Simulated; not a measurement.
# Polarisability and absorbance of two-dimensional VSeS (model structure), part 2 of 2

Aim: how much light one layer of VSeS (model structure) absorbs, and at which energies. The cell was made here by substitution or stacking, whether or not such a phase is known.

DFT, PBE, plane-wave PAW, default files, scalar-relativistic, independent-particle optical response without local fields.

So far: The structure; Relaxation.

## Step 3: Ground state and bands

First the ground state: is it a metal or has it a gap?

This step: DFT, PBE, plane-wave PAW, default files, scalar-relativistic, ground state.

input.yaml reads:

```yaml
crystal:
  lattice:
    - [3.2762945559, 0.0, 0.0]
    - [-1.6381472779, 2.8373543157, 0.0]
    - [0.0, 0.0, 29.9715798505]
  atoms:
    - { symbol: Se, position: [0.6666666667, 0.3333333333, 0.3713372909] }
    - { symbol: V, position: [0.0, 0.0, 0.3166084129], spin: 2.0 }
    - { symbol: S, position: [0.3333333333, 0.6666666667, 0.2702089139] }
  periodic: [true, true, false]
magnetization:
  spin_polarized: true
kpoints:
  mp_grid: { grid: [9, 9, 1] }
  band_path:
    path:
      - [0.0, 0.0, 0.0]
      - [0.5, 0.0, 0.0]
      - [0.33333333, 0.33333333, 0.0]
      - [0.0, 0.0, 0.0]
    npoints: 20
scf:
  occupations: { method: fermi_dirac, width: 0.05 }
  n_extra_bands: 8
hamiltonian:
  xc: pbe
  pseudopotentials: { kind: paw }
output:
  forces: true
  stress: true
  populations: true
  write_bands: true
  write_density: true
  write_potential: true
  elf: true
  volumetric_format: npy
```

Command:

```
dft run input.yaml --threads 4 --pin off --max-ram 8192MiB --backend cpu --events-out ev --progress --plain --runs-dir out
```

Numbers of over 12 decimals in the logs are rounded to 6 here.

The program printed:

```text
[...]
Crystal: 3 atoms, lattice volume = 278.616 Å³
Basis set: ecut = 420 eV, 5525 PW (Γ), exchange–correlation on 48×48×432 points (8 copies of the dense FFT grid, shifted against one another)
Bands: 26, of which v1, the nominal top of the filled ones, is band 18 counted from 1 (17 counted from 0)
Symmetry: 6 space group operations
[...]
k-points: 12 of 81 (time reversal used)
[...]
Starting moments: Σ|m| = 2 μB on 1 of 3 sites
[...]
SCF iter   1: F=—  HF=-9287.059583 eV  |F-HF|=—  |Δ(HF+E_count)|=         —  Δρ=3.28e-2 (↑3.28e-2 ↓1.54e-2)  dr2=2.59e0  dr2_m=1.23e0  M=0.604 μB ∫|m|=0.767 μB  β_m=0.30  ethr=3.10e-3  ⟨swp⟩=16.1  Hψ=5269  notcnv=0  defer=7
[...]
spin=Collinear: LDOS preconditioning applied to the charge; magnetization (m = ρ↑ − ρ↓) channel mixes plain (no charge-response kernel on spin).
SCF iter   2: F=—  HF=-9286.177624 eV  |F-HF|=—  |Δ(HF+E_count)|=   8.82e-1  Δρ=2.00e-2 (↑2.00e-2 ↓1.04e-2)  dr2=8.25e-1  dr2_m=5.01e-1  M=0.663 μB ∫|m|=0.859 μB  β_m=0.50  ethr=3.10e-3  ⟨swp⟩=2.8  Hψ=1158  notcnv=0  defer=48
[...]
SCF iter  11: F=-9285.915467 eV  HF=-9285.915467 eV  |F-HF|=8.31e-9  |Δ(HF+E_count)|=   1.95e-8  Δρ=8.24e-7 (↑8.24e-7 ↓2.83e-7)  dr2=5.79e-9  dr2_m=3.70e-10  M=0.705 μB ∫|m|=0.919 μB  ethr=1.29e-11  ⟨swp⟩=22.2  Hψ=5849  notcnv=0
SCF 1 converged in 11 iterations: F = -9285.915467 eV  dr2 = 5.79e-9
[...]
WARN: The output density's exchange-correlation potential varies sharply where the density is thin. Do not read a vacuum level from v_tot or v_xc, or from such a field of the output density. On a cell that repeats whose density bears no net charge and no dipole along the vacuum's axis use v_es (v_loc + v_h of the components); under efield.dipole_correction with no amplitude use v_es + v_field, which holds any externa [...]
NSCF: frozen V_eff on 61 k-points
SCF converged after 11 iterations
Magnetization: 0.7049 μB (17.8525 up, 17.1475 down)
Absolute magnetization: 0.9155 μB (∫|ρ↑−ρ↓|, with the PAW one-centre terms)
[...]
Per-site moments (μB) at R_I (Å): [(-0.051242, 1.032788), (0.638124, 0.968452), (-0.011461, 0.968452)]
Free energy (F): -9285.915467 eV
[...]
Internal energy: -9285.905414 eV  (E = F + TS)
E sigma→0 (E₀):  -9285.910441 eV
Entropy (-TS):   -0.010053 eV (-3.351 meV/atom)
Fermi energy:    -5.161371 eV
[...]
--- Forces (eV/Å), atoms counted from 1 ---
  atom   1  Se    -0.00000000     0.00000000    -0.00063682
  atom   2  V      0.00000000    -0.00000000     0.00087352
  atom   3  S      0.00000000    -0.00000000    -0.00024275
  max |Σ_I F_I| component: 6.05e-6 eV/Å
--- 2D stress c σ (N/m, compression-positive) ---
       -0.000374      -0.000000       0.000000
       -0.000000      -0.000374      -0.000000
        0.000000       0.000000       0.000000
  P = ½ c Tr σ = -0.0004 N/m
--- Band table (eV; the first three rows and the last of 24) ---
  k-point 0 ↑: bands = [... 14 lower, -7.4019, -5.6960, -5.6960, -5.2973, -4.5060, -4.5060, -1.9669, -1.9669, ... 4 higher]
  k-point 1 ↑: bands = [... 14 lower, -7.0115, -6.3337, -5.9880, -5.4785, -4.5200, -4.3329, -2.6253, -2.1177, ... 4 higher]
  k-point 2 ↑: bands = [... 14 lower, -7.9048, -6.8049, -6.3626, -5.7197, -4.5213, -4.2858, -3.0972, -2.2921, ... 4 higher]
  k-point 11 ↓: bands = [... 14 lower, -8.5589, -7.9863, -7.9495, -4.0532, -4.0212, -4.0137, -2.6379, -2.3409, ... 4 higher]
  the weakly bound empty levels are not read free of the cell's end (no_gap_told)
--- Löwdin populations: 3 sites ---
  site symbol       q [e]    m [muB]
     0     Se     16.2009    -0.0835
     1      V     12.3448     0.8000
     2      S      6.2575    -0.0217
  spilling = 0.005620 (of n_electrons = 35.000000)
```

Wall time 18 s (4 threads of AMD EPYC 7R43, shared host); peak memory 0.86 GiB; 67 s of CPU time.

Read-outs, printed or worked out from the files:

- free energy: -9285.9155 eV
- Fermi energy: -5.161 eV
- magnetization: 0.7049 μB
- absolute magnetization: 0.9155 μB
- site moments: -0.05124, 0.6381, -0.01146 μB
- electrons: 35
- symmetry operations: 6
- gap on the path: 0 eV

There are states at the Fermi level within the smearing, so the occupations stay smeared and the carriers get a Drude term.

Both spins together. Electronic bands along the path, in eV, zero at the Fermi level; # counts the bands kept:

```
  point    #10    #11    #12    #13    #14   #15   #16   #17
      Γ  -0.54  -0.14   0.19   0.19   0.54  0.61  0.61  0.66
halfway  -1.67  -1.25  -0.97  -0.64  -0.02  0.65  0.83  1.25
      M  -2.44  -1.16  -1.15  -1.00  -0.41  0.42  0.88  1.17
halfway  -2.64  -2.55  -2.49  -0.15   0.41  0.53  0.73  1.24
      K  -2.92  -2.83  -2.79   0.33   0.49  0.50  1.11  1.14
halfway  -2.08  -1.59  -1.52  -0.31   0.38  0.45  0.89  0.93
      Γ  -0.54  -0.14   0.19   0.19   0.54  0.61  0.61  0.66
```

Spin density in the ca plane at fractional y = 0.000, with atoms of V within 0.2 Å of it.

Values in e/Å³, 5 rows by 16 columns, each cell a mean:
```
 0.00  0.00  0.00  0.00  0.00  0.00  0.08  0.31  0.04  0.00  0.00  0.00  0.00  0.00  0.00  0.00
 0.00  0.00  0.00  0.00  0.00  0.00  0.01  0.03  0.00  0.00  0.00  0.00  0.00  0.00  0.00  0.00
 0.00  0.00  0.00  0.00  0.00  0.00  0.00  0.01 -0.01 -0.01  0.00  0.00  0.00  0.00  0.00  0.00
 0.00  0.00  0.00  0.00  0.00  0.00  0.02  0.06  0.01  0.00  0.00  0.00  0.00  0.00  0.00  0.00
 0.00  0.00  0.00  0.00  0.00  0.00  0.11  0.48  0.06  0.00  0.00  0.00  0.00  0.00  0.00  0.00
```
Atoms in or near the plane, at fractional coordinates: V at (0.32, 0.00).

Electrostatic potential energy in the ca plane at fractional y = 0.000, with atoms of V within 0.2 Å of it. With pseudopotentials it is smooth inside the atoms' cores, unlike the true potential.

Values in eV, 5 rows by 16 columns, each cell a mean:
```
  0   0   0   0   0  -2 -17 -31 -12  -2  -1   0   0   0   0   0
  0   0   0   0   0  -4  -8 -13  -8  -7  -1   0   0   0   0   0
  0   0   0   0   0  -7  -8  -5 -10 -11  -1   0   0   0   0   0
  0   0   0   0   0  -3 -10 -20  -8  -5  -1   0   0   0   0   0
  0   0   0   0   0  -1 -19 -31 -13  -2  -1   0   0   0   0   0
```
Atoms in or near the plane, at fractional coordinates: V at (0.32, 0.00).

## Step 4: Spectrum

With the density converged, the vertical transitions are summed over the zone.

This step: DFT, PBE, plane-wave PAW, default files, scalar-relativistic, independent-particle optical response without local fields.

input.yaml, the sections that differ from step 3:

```yaml
kpoints:
  mp_grid: { grid: [12, 12, 1] }
scf:
  occupations: { method: fermi_dirac, width: 0.05 }
output:
  optics:
    e_range: [0, 10]
    de: 0.05
    sigma: 0.1
    drude_damping: 0.03
    nscf_kmesh: { grid: [24, 24, 1] }
    bands: { spectra_wanted_up_to: 10 }
# crystal, magnetization, hamiltonian: as in step 3
```

The program printed:

```text
[...]
Crystal: 3 atoms, lattice volume = 278.616 Å³
Basis set: ecut = 420 eV, 5525 PW (Γ)
Bands: 23, of which v1, the nominal top of the filled ones, is band 18 counted from 1 (17 counted from 0)
Symmetry: 6 space group operations
[...]
k-points: 19 of 144 (time reversal used)
[...]
Starting moments: Σ|m| = 2 μB on 1 of 3 sites
[...]
SCF iter   1: F=—  HF=-9287.044706 eV  |F-HF|=—  |Δ(HF+E_count)|=         —  Δρ=3.26e-2 (↑3.26e-2 ↓1.55e-2)  dr2=2.53e0  dr2_m=1.22e0  M=0.585 μB ∫|m|=0.770 μB  β_m=0.30  ethr=3.10e-3  ⟨swp⟩=15.5  Hψ=7282  notcnv=0
[...]
SCF iter  15: F=-9285.910063 eV  HF=-9285.910063 eV  |F-HF|=1.27e-11  |Δ(HF+E_count)|=  4.73e-11  Δρ=3.86e-9 (↑3.86e-9 ↓3.64e-9)  dr2=2.02e-13  dr2_m=1.72e-14  M=0.693 μB ∫|m|=0.906 μB  ethr=1.00e-12  ⟨swp⟩=5.2  Hψ=3493  notcnv=0
SCF 1 converged in 15 iterations: F = -9285.910063 eV  dr2 = 2.02e-13
[...]
WARN: output.optics: on 9 of the rows wanted, those up to 10.000 eV, the energy-loss function is not bounded in the bands left out, and is left empty along some axis. In full: what the bands over the 50 summed would add to eps1, eps2 and the energy-loss function is held between a lower and an upper bound (9 Lanczos steps). eps1, eps2 and their loss function (loss_summed_bands) are given on every row as the summed ban [...]
SCF converged after 15 iterations
Magnetization: 0.6928 μB (17.8464 up, 17.1536 down)
Absolute magnetization: 0.9024 μB (∫|ρ↑−ρ↓|, with the PAW one-centre terms)
[...]
Per-site moments (μB) at R_I (Å): [(-0.051392, 1.032788), (0.626465, 0.968452), (-0.010835, 0.968452)]
Free energy (F): -9285.910063 eV
[...]
Internal energy: -9285.897865 eV  (E = F + TS)
E sigma→0 (E₀):  -9285.903964 eV
Entropy (-TS):   -0.012198 eV (-4.066 meV/atom)
Fermi energy:    -5.205145 eV
[...]
--- Band table (eV; the first three rows and the last of 38) ---
  k-point 0 ↑: bands = [... 14 lower, -7.3997, -5.6913, -5.6913, -5.2935, -4.5033, -4.5033, -1.9643, -1.9643, ... 1 higher]
  k-point 1 ↑: bands = [... 14 lower, -7.1143, -6.0380, -5.8753, -5.4272, -4.5182, -4.3858, -2.3922, -2.0577, ... 1 higher]
  k-point 2 ↑: bands = [... 14 lower, -7.2015, -6.7672, -6.1985, -5.5722, -4.5123, -4.2616, -2.9931, -2.2242, ... 1 higher]
  k-point 18 ↓: bands = [... 14 lower, -8.5566, -7.9856, -7.9501, -4.0603, -4.0290, -4.0206, -2.6420, -2.3445, ... 1 higher]
  the weakly bound empty levels are not read free of the cell's end (no_gap_told)
```

It took 2.6 min on 4 threads; peak memory 3.3 GiB.

Read-outs, printed or worked out from the files:

| Item | Value |
| --- | --- |
| magnetization | 0.6928 μB |
| absolute magnetization | 0.9024 μB |
| site moments | -0.05139, 0.6265, -0.01084 μB |
| strongest absorbance peak | 3.915 eV |
| peak absorbance | 15.58 % |
| bands summed | 50 |
| spectra valid up to | 14.57 eV |
| program's estimate of the k-sum error in Im epsilon | 0.06 % |
| electrons in the f-sum | 17.39 |

The absorbance of the free sheet, E ∥ x or y has structure finer than the step of the table below, so its rows give means over 0.25 eV, whole bins alone (the curve runs from 0.3 to 10 eV). Peaks (eV: height): 1.200: 12.4, 3.900: 15.6, 8.200: 10.4, 9.500: 13.8.

Table of absorbance of the free sheet, E ∥ x or y by photon energy; means over each step:

```
photon energy (eV)  absorbance of the free sheet, E ∥ x or y (%)
              0.50                                          3.34
              0.75                                          7.73
              1.00                                          11.4
              1.25                                          11.4
              1.50                                          7.01
              1.75                                          5.32
              2.00                                          6.01
              2.25                                          6.38
              2.50                                          7.84
              2.75                                          8.06
              3.00                                          7.52
              3.25                                          8.38
              3.50                                          9.24
              3.75                                          13.6
              4.00                                          14.3
              4.25                                          12.1
              4.50                                          12.6
              4.75                                          12.1
              5.00                                          11.8
              5.25                                          9.30
              5.50                                          8.79
              5.75                                          6.36
              6.00                                          4.56
              6.25                                          4.80
              6.50                                          5.66
              6.75                                          4.38
              7.00                                          4.18
              7.25                                          4.29
              7.50                                          4.41
              7.75                                          6.12
              8.00                                          7.29
              8.25                                          9.50
              8.50                                          8.83
              8.75                                          11.1
              9.00                                          11.4
              9.25                                          12.2
              9.50                                          13.3
              9.75                                          12.3
```

The Im polarisability per area, E ∥ x or y by photon energy; read off at these points:

```
photon energy (eV)  Im polarisability per area, E ∥ x or y (Å)
             0.500                                        10.6
             0.750                                        17.2
             0.950                                        22.0
             1.000                                        20.8
             1.250                                        17.2
             1.500                                        7.73
             1.750                                        4.92
             2.000                                        5.15
             2.250                                        4.63
             2.500                                        5.19
             2.750                                        4.93
             3.000                                        4.17
             3.250                                        4.56
             3.500                                        4.31
             3.750                                        6.73
             3.900                                        7.48
             4.000                                        6.81
             4.250                                        5.06
             4.500                                        5.15
             4.750                                        4.50
             5.000                                        4.35
             5.250                                        3.02
             5.500                                        2.82
             5.750                                        1.87
             6.000                                        1.30
             6.250                                        1.25
             6.500                                        1.51
             6.750                                        1.03
             7.000                                       0.972
             7.250                                       0.971
             7.500                                       0.929
             7.750                                        1.36
             8.000                                        1.42
             8.250                                        2.12
             8.500                                        1.68
             8.750                                        2.28
             9.000                                        2.24
             9.250                                        2.34
             9.500                                        2.66
             9.750                                        2.24
            10.000                                        2.22
```

The Re polarisability per area, E ∥ x or y by photon energy:

```
photon energy (eV)  Re polarisability per area, E ∥ x or y (Å)
              0.50                                       0.393
              0.75                                        8.20
              1.00                                       0.411
              1.25                                       -5.29
              1.50                                       -6.17
              1.75                                       -1.32
              2.00                                      -0.459
              2.25                                        1.39
              2.50                                        1.12
              2.75                                       0.239
              3.00                                       0.682
              3.25                                        1.47
              3.50                                        2.15
              3.75                                        1.92
              4.00                                       -1.21
              4.25                                      -0.853
              4.50                                       -1.20
              4.75                                       -1.48
              5.00                                       -2.46
              5.25                                       -2.19
              5.50                                       -2.12
              5.75                                       -2.41
              6.00                                       -1.46
              6.25                                      -0.872
              6.50                                      -0.905
              6.75                                      -0.802
              7.00                                      -0.353
              7.25                                      -0.155
              7.50                                       0.273
              7.75                                       0.540
              8.00                                       0.690
              8.25                                       0.201
              8.50                                       0.670
              8.75                                       0.276
              9.00                                       0.371
              9.25                                      0.0258
              9.50                                     -0.0769
              9.75                                      -0.348
             10.00                                     -0.0990
```

## Step 5: Outcome

- gap on the path: 0 eV
- strongest absorbance peak: 3.92 eV
- peak absorbance: 15.6 %

**Reading.** At this level (PBE, independent particles) the VSeS sheet is metallic or nearly so and absorbs 6.2 % of green light at normal incidence. In the base run the highest peak of the absorbance, the carriers’ rise at the lowest energies apart, is 15.6 % of normally incident light, at 3.92 eV (E ∥ x, up to 10 eV). The carriers' damping of 0.03 eV is typed, not computed; it shapes the response at the lowest energies. The magnetic state comes from one start and need not be the lowest. In the base run the cell is 30.0 Å high, and the in-plane polarisability is (ε − 1) times that height over 4π; a run in another cell uses its own height. The Fermi-Dirac width of 0.05 eV acts as an electron temperature of 580 K in the carriers' term.

[Logs are printed without paths, hosts, clocks, repeated set-up lines and the standing remarks that a program may print on its own settings, such as how far it seeks lower states.]

[Hosts, paths, dates, database ids (printed as entryN), source tags and the programs' standing remarks are cut or masked in the printed files.]
